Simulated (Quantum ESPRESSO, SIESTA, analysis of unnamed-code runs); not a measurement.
# MgF2 (P4_2/mnm):V_Mg, a ladder of methods on one cell (SIESTA)

Question: at which Fermi levels does V_Mg in MgF2 (P4_2/mnm) change its charge, and how much of the answer depends on the basis and the k-points? The model is a cell of 72 host atoms with 1 Mg taken out.

Main program and level: SIESTA 5.4.2; SIESTA numerical-orbital DFT, PBEsol, DZP basis, PseudoDojo 0.4.1 potentials converted to PSML; charged supercells in a uniform background, point-charge correction with alignment at far sites.

### Step 1. The structure

The cell holds 71 atoms: 23 Mg and 48 F. Its edges and angles: a = 9.237 Å, b = 9.237 Å, c = 9.294 Å, α = 90.0°, β = 90.0°, γ = 90.0°. It derives from MgF2 (space group P4_2/mnm). Nearest the centre at fractional (0.500, 0.500, 0.667): F15 at 1.99 Å, F70 at 1.99 Å, F48 at 2.01 Å, F28 at 2.01 Å, F54 at 2.01 Å, F34 at 2.01 Å, Mg62 at 3.10 Å, Mg56 at 3.10 Å.

As a file:

```xyz
71
Lattice="9.2368 0.0000 0.0000 0.0000 9.2368 0.0000 0.0000 0.0000 9.2945" Properties=species:S:1:pos:R:3 pbc="T T T"
Mg    2.3092    2.3092    1.5491
Mg    0.0000    0.0000    0.0000
F     3.2138    3.2138    0.0000
F     3.7138    0.9046    1.5491
F     1.4046    1.4046    0.0000
F     0.9046    3.7138    1.5491
Mg    2.3092    2.3092    4.6472
Mg    0.0000    0.0000    3.0982
F     3.2138    3.2138    3.0982
F     3.7138    0.9046    4.6472
F     1.4046    1.4046    3.0982
F     0.9046    3.7138    4.6472
Mg    2.3092    2.3092    7.7454
Mg    0.0000    0.0000    6.1963
F     3.2138    3.2138    6.1963
F     3.7138    0.9046    7.7454
F     1.4046    1.4046    6.1963
F     0.9046    3.7138    7.7454
Mg    2.3092    6.9276    1.5491
Mg    0.0000    4.6184    0.0000
F     3.2138    7.8322    0.0000
F     3.7138    5.5230    1.5491
F     1.4046    6.0231    0.0000
F     0.9046    8.3323    1.5491
Mg    2.3092    6.9276    4.6472
Mg    0.0000    4.6184    3.0982
F     3.2138    7.8322    3.0982
F     3.7138    5.5230    4.6472
F     1.4046    6.0231    3.0982
F     0.9046    8.3323    4.6472
Mg    2.3092    6.9276    7.7454
Mg    0.0000    4.6184    6.1963
F     3.2138    7.8322    6.1963
F     3.7138    5.5230    7.7454
F     1.4046    6.0231    6.1963
F     0.9046    8.3323    7.7454
Mg    6.9276    2.3092    1.5491
Mg    4.6184    0.0000    0.0000
F     7.8322    3.2138    0.0000
F     8.3323    0.9046    1.5491
F     6.0231    1.4046    0.0000
F     5.5230    3.7138    1.5491
Mg    6.9276    2.3092    4.6472
Mg    4.6184    0.0000    3.0982
F     7.8322    3.2138    3.0982
F     8.3323    0.9046    4.6472
F     6.0231    1.4046    3.0982
F     5.5230    3.7138    4.6472
Mg    6.9276    2.3092    7.7454
Mg    4.6184    0.0000    6.1963
F     7.8322    3.2138    6.1963
F     8.3323    0.9046    7.7454
F     6.0231    1.4046    6.1963
F     5.5230    3.7138    7.7454
Mg    6.9276    6.9276    1.5491
Mg    4.6184    4.6184    0.0000
F     7.8322    7.8322    0.0000
F     8.3323    5.5230    1.5491
F     6.0231    6.0231    0.0000
F     5.5230    8.3323    1.5491
Mg    6.9276    6.9276    4.6472
Mg    4.6184    4.6184    3.0982
F     7.8322    7.8322    3.0982
F     8.3323    5.5230    4.6472
F     6.0231    6.0231    3.0982
F     5.5230    8.3323    4.6472
Mg    6.9276    6.9276    7.7454
F     7.8322    7.8322    6.1963
F     8.3323    5.5230    7.7454
F     6.0231    6.0231    6.1963
F     5.5230    8.3323    7.7454
```

Known beforehand: the electronic dielectric constant, (2.02, 2.02, 2.06), and the static one, (5.67, 5.67, 4.83), from a response run on this crystal (DFPT, PBEsol, Quantum ESPRESSO) at that run's own cell.

The cell's shortest repeat is 9.2 Å.

The primitive cell was relaxed at this level beforehand, to 66.08 Å³.

The defect-free supercell was relaxed beforehand, from displaced atoms: they ended at most 0.02 Å from the sites they started about, so the symmetric structure holds.

### Step 2. Band edges

Levels are counted from the valence top, which comes from the unit cell, dense mesh; the energy of the host comes from the defect-free supercell at the defects' own k-points, so that the host's part of the sampling error cancels.

File host.fdf:

```
SystemName                      MgF2
SystemLabel                     host
NumberOfSpecies                 2
NumberOfAtoms                   6
%block ChemicalSpeciesLabel
  1   12 Mg
  2    9 F
%endblock ChemicalSpeciesLabel
LatticeConstant                 1.0 Ang
%block LatticeVectors
     4.618422000     0.000000000     0.000000000
     0.000000000     4.618422000     0.000000000
     0.000000000     0.000000000     3.098152000
%endblock LatticeVectors
AtomicCoordinatesFormat         Fractional
%block AtomicCoordinatesAndAtomicSpecies
     0.500000000     0.500000000     0.500000000  1
     0.000000000     0.000000000     0.000000000  1
     0.695863219     0.695863219     0.000000000  2
     0.804136781     0.195863219     0.500000000  2
     0.304136781     0.304136781     0.000000000  2
     0.195863219     0.804136781     0.500000000  2
%endblock AtomicCoordinatesAndAtomicSpecies
%block kgrid.MonkhorstPack
    8   0   0  0.00
    0   8   0  0.00
    0   0  10  0.00
%endblock kgrid.MonkhorstPack
XC.Functional                   GGA
XC.Authors                      PBEsol
PAO.BasisSize                   DZP
PAO.EnergyShift                 0.005 Ry
Mesh.Cutoff                     300 Ry
OccupationFunction              FD
ElectronicTemperature           0.01 eV
MaxSCFIterations                150
SCF.MustConverge                true
SCF.Mixer.Method                Pulay
SCF.Mixer.Weight                0.2
SCF.Mixer.History               10
SCF.DM.Tolerance                1.0e-4
SCF.H.Tolerance                 1.0e-3 eV
WriteForces                     true
Charge.Mulliken                 end
```

Run with:

```bash
$ OMP_NUM_THREADS=1 siesta host.fdf > host.out
```

The program printed:

```text
Version         : 5.4.2

                           ***********************
                           *  WELCOME TO SIESTA  *
                           ***********************

[...]
reinit: Reading from file host.fdf

reinit: -----------------------------------------------------------------------
reinit: System Name: MgF2
reinit: -----------------------------------------------------------------------
reinit: System Label: host
reinit: -----------------------------------------------------------------------

initatom: Reading input for the pseudopotentials and atomic orbitals ----------
Species number:   1 Atomic number:   12 Label: Mg
Species number:   2 Atomic number:    9 Label: F

[... pseudopotential checks and orbital generation ...]

prinput: Basis input

PAO.BasisType split

%block ChemicalSpeciesLabel
    1   12 Mg                      # Species index, atomic number, species label
    2    9 F                       # Species index, atomic number, species label
%endblock ChemicalSpeciesLabel

%block PAO.Basis                 # Define Basis set
# WARNING: This information might be incomplete!
[...]
siesta: Final energy (eV):
siesta:  Band Struct. =   -1386.076768
siesta:       Kinetic =    3614.615722
siesta:       Hartree =    1898.019994
siesta:         Exch. =    -956.633139
siesta:         Corr. =     -63.743370
siesta:   Exch.-corr. =   -1020.376508
siesta:  Ion-electron =   -7565.937158
siesta:       Ion-ion =   -2836.387997
siesta:         Total =   -5910.065948
siesta:         Fermi =      -7.866777
[...]
siesta: Stress tensor (static) (eV/Ang**3):
siesta:    -0.000025    0.000000    0.000000
siesta:     0.000000   -0.000025    0.000000
siesta:     0.000000    0.000000   -0.000193
[...]
siesta: Cell volume =         66.083030 Ang**3
[...]
siesta: Pressure (static):
siesta:                Solid            Molecule  Units
siesta:           0.00000088          0.00000099  Ry/Bohr**3
siesta:           0.00008089          0.00009052  eV/Ang**3
siesta:           0.12960731          0.14502438  kBar
[...]
mulliken: Qtot =       48.000

Mulliken Atomic Populations:
Atom #   charge [q] valence [e]  Species
     1     1.197354    8.802646  Mg
     2     1.197354    8.802646  Mg
     3    -0.598677    7.598677  F
     4    -0.598677    7.598677  F
     5    -0.598677    7.598677  F
     6    -0.598677    7.598677  F
 Total    -0.000000

Job completed
```

Elapsed: 27 s, on 1 MPI rank of Arm Neoverse V1, shared host; peak memory 0.21 GiB.

The gap at this level is 6.66 eV.

Test of the sampling: at one point at (¼, ¼, ¼) the host's energy lies under 1 meV an atom below its value on the primitive cell's dense mesh, close enough for the relaxations.

(Continued in part 2 of 3.)

[Logs are printed without paths, hosts, clocks, repeated set-up lines and the standing remarks that a program may print on its own settings, such as how far it seeks lower states.]

[Hosts, paths, dates, database ids (printed as entryN), source tags and the programs' standing remarks are cut or masked in the printed files.]

[For some hosts the program warned that the k-mesh of the response run may be too coarse for force constants and the static dielectric constant; such warnings are not shown here.]

[Charge tables in the logs are Mulliken or Hirshfeld populations, whose sizes and signs can differ; where basis functions stand at a vacancy, SIESTA counts their charge against the missing atom's valence.]

[In relaxation paths of CP2K, step 0 can be the structure after the first move, since the trajectory file begins there, and the last row can be the final structure solved once more.]

[This study's Quantum ESPRESSO runs used version 7.5.]
